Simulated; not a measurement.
## How little is enough? Convergence of the optics of TlCl

Which mesh, basis and number of bands does the spectrum of TlCl need?

Program: an electronic-structure code. Level of theory: DFT, PBE, plane-wave PAW, default files, scalar-relativistic, independent-particle optical response without local fields. Results are calculated unless marked as measured.

The database entry behind the starting cell differs from later determinations by our own check (0.1 to 0.3 % short, probably kX units), so it need not match the best structure at ambient conditions.

## Step 1: The structure

It takes space group Pm-3m (No. 221, cubic). The conventional cell has a = 3.834 Å, b = 3.834 Å, c = 3.834 Å, α = 90.00°, β = 90.00°, γ = 90.00°. Nearest to Tl lie 8 Cl at 3.32 Å. Nearest to Cl lie 8 Tl at 3.32 Å. Farther neighbours and most contacts between anions are not listed.

## Step 2: Ground state and bands

First the ground state: is it a metal or has it a gap?

The input, input.yaml:

```yaml
crystal:
  lattice:
    - [3.834, 0.0, 0.0]
    - [0.0, 3.834, 0.0]
    - [0.0, 0.0, 3.834]
  atoms:
    - { symbol: Tl, position: [0.0, 0.0, 0.0] }
    - { symbol: Cl, position: [0.5, 0.5, 0.5] }
kpoints:
  mp_grid: { grid: [6, 6, 6] }
  band_path:
    path:
      - [[0.0, 0.0, 0.0], [0.0, 0.5, 0.0], [0.5, 0.5, 0.0], [0.0, 0.0, 0.0], [0.5, 0.5, 0.5], [0.0, 0.5, 0.0]]
      - [[0.5, 0.5, 0.0], [0.5, 0.5, 0.5]]
    npoints: 8
scf:
  occupations: { method: fermi_dirac, width: 0.05 }
  n_extra_bands: 6
hamiltonian:
  xc: pbe
  pseudopotentials: { kind: paw }
output:
  forces: true
  stress: true
  populations: true
  write_bands: true
```

Command:

```console
$ dft run input.yaml --threads 4 --pin off --max-ram 8192MiB --backend cpu --events-out ev --progress --plain --runs-dir out
```

Log:

```text
[...]
Crystal: 2 atoms, lattice volume = 56.358 Å³
Basis set: ecut = 420 eV, 1141 PW (Γ), exchange–correlation on 54×54×54 points (8 copies of the dense FFT grid, shifted against one another)
Bands: 16, of which v1, the nominal top of the filled ones, is band 10 counted from 1 (9 counted from 0)
[...]
Space group: Pm-3m (ITA 221), of the structure as read, at distance tolerance 3.8e-5 Å
k-points: 20 of 216
[...]
preconditioner: auto → none  [insulator: Δε(μ)=2.064 eV  Ē_g=15.278 eV  σ=0.050 eV  W_gap=1.00  n_scr=6 (ndim 8)  ℏωp=22.1 eV  f_vac=0.000  D(μ)=0.00/eV (n_scr^D=0)  ε∞_Penn≈3.1]
[...]
SCF 1 converged in 8 iterations: F = -12525.598256 eV  dr2 = 8.15e-9
[...]
SCF converged after 8 iterations
Free energy (F): -12525.598256 eV
[...]
Fermi energy:    6.254455 eV
[...]
```

It took 0.64 s on 4 threads of Arm Neoverse V2, shared host; peak memory 0.3 GiB; 2 s of CPU time.

There is a gap, 2.07 eV on the path, so no carriers' term is needed. The cell is left with a pressure of 1.3 GPa, as it stands unrelaxed at this level.

## Step 3: Spectrum

With the density converged, the vertical transitions are summed over the zone.

input.yaml, the sections that differ from step 2:

```yaml
kpoints:
  mp_grid: { grid: [6, 6, 6] }
scf:
  occupations: { method: fixed }
output:
  optics:
    e_range: [0, 15]
    de: 0.05
    sigma: 0.15
    nscf_kmesh: { grid: [10, 10, 10] }
    bands: { spectra_wanted_up_to: 15 }
# crystal, hamiltonian: as in step 2
```

Log:

```text
[...]
Crystal: 2 atoms, lattice volume = 56.358 Å³
Basis set: ecut = 420 eV, 1141 PW (Γ)
Bands: 14, of which v1, the nominal top of the filled ones, is band 10 counted from 1 (9 counted from 0)
[...]
k-points: 20 of 216
[...]
SCF 1 converged in 10 iterations: F = -12525.598258 eV  dr2 = 8.59e-12
[...]
SCF converged after 10 iterations
Free energy (F): -12525.598258 eV
[...]
Fermi energy:    5.217028 eV
[...]
(head of the table of spectra)
# eps_inf(xx yy zz) = 5.874480 5.874480 5.874480
# eps_inf_bands = all
# eps_inf_summed_bands(xx yy zz) = 5.763758 5.763758 5.763758
# eps_inf_completed(xx yy zz) = 5.874480 5.874480 5.874480
# k_sum = mesh_cells
# eps2_relative_error = 0.0013
# eps_inf_relative_error = 0.0038
# f_sum_n_eff(xx yy zz) = 14.499594 14.499594 14.499594 of n_electrons = 20.000000
# f_sum_n_eff_momentum_only(xx yy zz) = 13.231118 13.231118 13.231118
# n_bands = 30
# n_bands_set_by = photon_energy
# valid_up_to_ev = 24.298801
# evaluated_top_ev = 41.950000
# all_electron_strengths = true
# band_completion = completed
# lanczos_steps = 7
# wanted_up_to_ev = 15.000000
# change_inside_cells = 0.0003 (estimated)
```

Elapsed: 4.9 s, on 4 threads; peak memory 0.57 GiB; 17 s of CPU time.

The Im ε, any direction by photon energy; read off at these points:

```
photon energy (eV)  Im ε, any direction
              1.50                    0
              2.00               0.0903
              2.50                0.887
              3.00                 1.23
              3.50                 2.67
              4.00                 3.80
              4.50                 6.38
              5.00                 13.2
              5.10                 13.9
              5.50                 10.4
              6.00                 6.53
              6.50                 4.93
              7.00                 3.42
              7.50                 3.96
              8.00                 3.46
              8.50                 3.12
              9.00                0.972
              9.50                 1.59
             10.00                 2.55
             10.40                 3.11
             10.50                 2.98
             11.00                 1.71
             11.50                 1.25
             12.00                 1.13
             12.50                 1.26
             13.00                 1.86
             13.50                 1.81
             14.00                 1.79
             14.50                 1.76
             15.00                 1.24
```

The most distinct maxima of the Im ε, any direction lie at 5.10 and 10.40 eV, the highest at 5.1 eV. 

## Step 4: K-mesh of the sum at mesh points

A plain sum over mesh points converges slowly, because sharp features of the joint density of states are sampled at few places.

input.yaml: that of step 3 with these lines changed.

```diff
@@ -20,3 +20,4 @@
     sigma: 0.15
-    nscf_kmesh: { grid: [10, 10, 10] }
+    nscf_kmesh: { grid: [4, 4, 4] }
+    kdotp_interpolation: "off"
     bands: { spectra_wanted_up_to: 15 }
```

The other runs of the series differ from it in this setting alone.

```
k-mesh of the sum at mesh points  electronic dielectric constant ε∞, mean over x, y and z (by symmetry where fewer were run)  against the last (%)  curve against the last (%)   time  memory (GiB)
                           4×4×4                                                                                       6.469                +10.11                        67.4  1.3 s          0.29
                           5×5×5                                                                                        5.79                 -1.45                        41.5  1.4 s          0.29
                           6×6×6                                                                                       5.956                 +1.38                        36.1  1.6 s          0.31
                           9×9×9                                                                                        5.87                 -0.10                        18.8  2.1 s          0.33
                        11×11×11                                                                                       5.874                 -0.03                        13.2  2.7 s          0.37
                        15×15×15                                                                                       5.876                 +0.00                         0.0  4.6 s          0.47
```

The curve's departure is the area between Im ε of a run and of the last, over the area under the last, as far as both reach. Times are for 4 threads of Arm Neoverse V2, shared host.

The Im ε has structure finer than the step of the table below, so its rows give means over 0.5 eV, whole bins alone (the curve runs from 0 to 15 eV). Peaks (eV: height): 4×4×4 2.05: 8.47, 3.20: 7.30, 4.60: 26.2, 5.30: 25.8, 6.50: 11.9, 8.30: 7.78, 9.45: 5.47; 9×9×9 2.80: 2.78, 5.05: 14.7, 5.40: 14.5, 6.00: 7.94, 7.85: 4.74, 10.45: 3.06; 15×15×15 3.90: 4.94, 4.90: 12.7, 10.35: 3.05.

The runs together. The Im ε by photon energy; means over each step:

```
photon energy (eV)    4×4×4   9×9×9  15×15×15
               1.0        0       0         0
               1.5  0.00602       0         0
               2.0     4.38  0.0644     0.153
               2.5    0.243   0.778     0.841
               3.0     2.98    1.85      1.50
               3.5    0.994    1.67      2.19
               4.0   0.0384    4.83      4.45
               4.5     14.2    6.23      6.32
               5.0     7.17    12.0      12.4
               5.5     14.0    11.2      10.6
               6.0     3.70    6.57      6.60
               6.5     7.75    4.40      5.05
               7.0     1.79    4.25      3.49
               7.5     2.96    3.46      4.09
               8.0     4.09    3.98      3.55
               8.5     3.78    2.94      3.05
               9.0    0.466   0.895     0.959
               9.5     3.42    1.73      1.64
              10.0     1.44    2.56      2.54
              10.5     3.05    2.71      2.83
              11.0    0.654    1.83      1.77
              11.5     1.44    1.30      1.24
              12.0     1.31   0.940      1.08
              12.5     2.29    1.51      1.31
              13.0     1.23    1.67      1.87
              13.5     1.80    2.03      1.78
              14.0     1.62    1.62      1.85
              14.5     1.84    1.85      1.71
```

From 9×9×9 on, the result stays within 1 % of the last run, at 45 % of its time. The curve still moves by 13 % between the last two runs.

## Step 5: K-mesh with k·p interpolation

Interpolation inside the mesh's cells should converge on much coarser meshes.

input.yaml: that of step 4 with these lines changed.

```diff
@@ -21,3 +21,2 @@
     nscf_kmesh: { grid: [4, 4, 4] }
-    kdotp_interpolation: "off"
     bands: { spectra_wanted_up_to: 15 }
```

The other runs of the series differ from it in this setting alone.

```
k-mesh with k·p interpolation  electronic dielectric constant ε∞, mean over x, y and z (by symmetry where fewer were run)  against the last (%)  main peak (eV)  curve against the last (%)   time  memory (GiB)
                        4×4×4                                                                                       5.875                 +0.00            5.11                         0.1  1.9 s          0.42
                        6×6×6                                                                                       5.875                 -0.00            5.11                         0.0  2.9 s          0.44
                     10×10×10                                                                                       5.874                 -0.01            5.11                         0.1  4.9 s          0.57
                     12×12×12                                                                                       5.875                 +0.00            5.11                         0.0  6.3 s          0.65
```

Times are for 4 threads of Arm Neoverse V2, shared host.

The runs together. Table of Im ε by photon energy; read off at these points:

```
photon energy (eV)   4×4×4  10×10×10  12×12×12
              1.50       0         0         0
              2.00  0.0912    0.0903    0.0900
              2.50   0.890     0.887     0.884
              3.00    1.22      1.23      1.23
              3.50    2.67      2.67      2.68
              4.00    3.79      3.80      3.79
              4.50    6.39      6.38      6.39
              5.00    13.2      13.2      13.2
              5.10    13.8      13.9      13.9
              5.50    10.4      10.4      10.4
              6.00    6.54      6.53      6.53
              6.50    4.92      4.93      4.93
              7.00    3.42      3.42      3.42
              7.50    3.96      3.96      3.96
              8.00    3.46      3.46      3.46
              8.50    3.13      3.12      3.13
              9.00   0.971     0.972     0.974
              9.50    1.59      1.59      1.59
             10.00    2.55      2.55      2.55
             10.40    3.11      3.11      3.11
             10.50    2.98      2.98      2.98
             11.00    1.71      1.71      1.71
             11.50    1.25      1.25      1.26
             12.00    1.13      1.13      1.13
             12.50    1.26      1.26      1.25
             13.00    1.86      1.86      1.86
             13.50    1.81      1.81      1.81
             14.00    1.80      1.79      1.79
             14.50    1.76      1.76      1.76
             15.00    1.25      1.24      1.24
```

Even the cheapest run, 4×4×4, lies within 1 % of the last. The whole curve is within 5 % from 4×4×4 on.

## Step 6: Number of bands

Each empty band adds transitions at higher energy and a little to the static response.

input.yaml: that of step 5 with these lines changed.

```diff
@@ -20,3 +20,3 @@
     sigma: 0.15
-    nscf_kmesh: { grid: [4, 4, 4] }
-    bands: { spectra_wanted_up_to: 15 }
+    nscf_kmesh: { grid: [10, 10, 10] }
+    bands: { spectra_wanted_up_to: 6 }
```

The other runs of the series differ from it in this setting alone.

```
number of bands  ε∞ from the summed bands alone  against the last (%)  main peak (eV)   time  memory (GiB)
       18 bands                           5.583                 -4.77            5.11  3.8 s          0.47
       23 bands                           5.691                 -2.94            5.11  4.6 s          0.54
       30 bands                           5.764                 -1.70            5.11  4.9 s          0.57
       45 bands                           5.831                 -0.55            5.11  5.5 s          0.63
       70 bands                           5.863                 +0.00            5.11  7.2 s          0.72
```

Times are for 4 threads of Arm Neoverse V2, shared host.

The runs together. Table of Im ε, 18 bands = 30 bands = 70 bands by photon energy; read off at these points:

```
photon energy (eV)  Im ε, 18 bands = 30 bands = 70 bands
              1.80                               0.00128
              2.00                                0.0902
              2.20                                 0.506
              2.40                                 0.801
              2.60                                 0.956
              2.80                                  1.08
              3.00                                  1.23
              3.20                                  1.69
              3.40                                  2.41
              3.60                                  2.91
              3.80                                  3.34
              4.00                                  3.80
              4.20                                  4.36
              4.40                                  5.43
              4.60                                  7.64
              4.80                                  10.4
              5.00                                  13.2
              5.10                                  13.9
              5.20                                  13.4
              5.40                                  11.9
              5.60                                  8.85
              5.80                                  7.15
              6.00                                  6.53
```

From 45 bands on, the result stays within 1 % of the last run, at 76 % of its time. With the program's estimate for the higher bands added, the runs give 5.874 to 5.876, so the estimate removes most of this error.

## Step 7: Basis size

The basis has to describe filled and empty states alike.

input.yaml: that of step 6 with these lines changed.

```diff
@@ -15,2 +15,4 @@
   pseudopotentials: { kind: paw }
+basis:
+  ecutwfc: 230.0
 output:
@@ -21,2 +23,2 @@
     nscf_kmesh: { grid: [10, 10, 10] }
-    bands: { spectra_wanted_up_to: 6 }
+    bands: { spectra_wanted_up_to: 15 }
```

The other runs of the series differ from it in this setting alone.

```
basis size  electronic dielectric constant ε∞, mean over x, y and z (by symmetry where fewer were run)  against the last (%)  main peak (eV)  curve against the last (%)   time  memory (GiB)
    230 eV                                                                                       5.781                 -1.59            5.17                         5.1  2.8 s          0.53
    290 eV                                                                                       5.865                 -0.17            5.11                         0.6  3.4 s          0.54
    360 eV                                                                                       5.875                 -0.00            5.11                         0.1  3.9 s          0.56
    420 eV                                                                                       5.874                 -0.00            5.11                         0.0  4.9 s          0.57
    520 eV                                                                                       5.875                 +0.00            5.11                         0.0    6 s           0.6
    670 eV                                                                                       5.875                 +0.00            5.11                         0.0  8.4 s          0.66
```

Times are for 4 threads of Arm Neoverse V2, shared host.

From 290 eV on, the result stays within 1 % of the last run, at 41 % of its time. The whole curve is within 5 % from 290 eV on.

## Step 8: K-mesh of the static perturbation run

This series holds local fields and the functional's kernel, unlike the sums above. Perturbation theory needs no empty bands, but the field response converges with the mesh more slowly than the energy.

input.yaml, the sections that differ from step 7:

```yaml
kpoints:
  mp_grid: { grid: [3, 3, 3] }
dielectric:
  field_mesh: kpoints
# crystal, scf, hamiltonian: as in step 7
# basis: removed
# output: removed
```

The other runs of the series differ from it in this setting alone.

```
k-mesh of the static perturbation run  electronic dielectric constant ε∞, mean over x, y and z (by symmetry where fewer were run)  against the last (%)    time  memory (GiB)
                                3×3×3                                                                                       5.211                 -1.94  0.65 s          0.31
                                4×4×4                                                                                       5.177                 -2.59   1.1 s          0.33
                                6×6×6                                                                                       5.291                 -0.43     2 s          0.37
                                8×8×8                                                                                       5.314                 +0.00   3.7 s          0.45
```

Times are for 4 threads of Arm Neoverse V2, shared host.

From 6×6×6 on, the result stays within 1 % of the last run, at 56 % of its time.

## Step 9: Outcome

```yaml
k_mesh_of_the_sum_at_mesh_points: 9×9×9 (5.870, 2.1 s)
k_mesh_with_k_p_interpolation: 4×4×4 (5.875, 1.9 s)
number_of_bands: 45 bands (5.831, 5.5 s)
basis_size: 290 eV (5.865, 3.4 s)
k_mesh_of_the_static_perturbation_run: 6×6×6 (5.291, 2 s)
```

**Reading.** Settings that hold the static response within 1 %: k-mesh of the sum at mesh points: 9×9×9; number of bands (summed bands alone): 45 bands; k-mesh of the static perturbation run: 6×6×6; basis size: 290 eV; k-mesh with k·p interpolation: 4×4×4. The static response is most sensitive to the k-mesh of the sum at mesh points, where the cheapest run is off by 10.1 %. For the whole curve within 5 %: k-mesh with k·p interpolation: 4×4×4; basis size: 290 eV. Converging each setting alone doesn't prove that they hold together. Convergence concerns the numerics only. In the base spectrum excitons and phonon-assisted transitions are missing, and so are local fields; PBE gaps are as a rule too small, which pulls the onset down and ε∞ up, while the missing spin-orbit coupling works the other way with such heavy atoms. In the base run ε includes the program's bounded estimate of what the bands above those summed add. Spin-orbit coupling is left out although heavy atoms are present.

[Logs are printed without paths, hosts, clocks, repeated set-up lines and the standing remarks that a program may print on its own settings, such as how far it seeks lower states.]

[Hosts, paths, dates, database ids (printed as entryN), source tags and the programs' standing remarks are cut or masked in the printed files.]
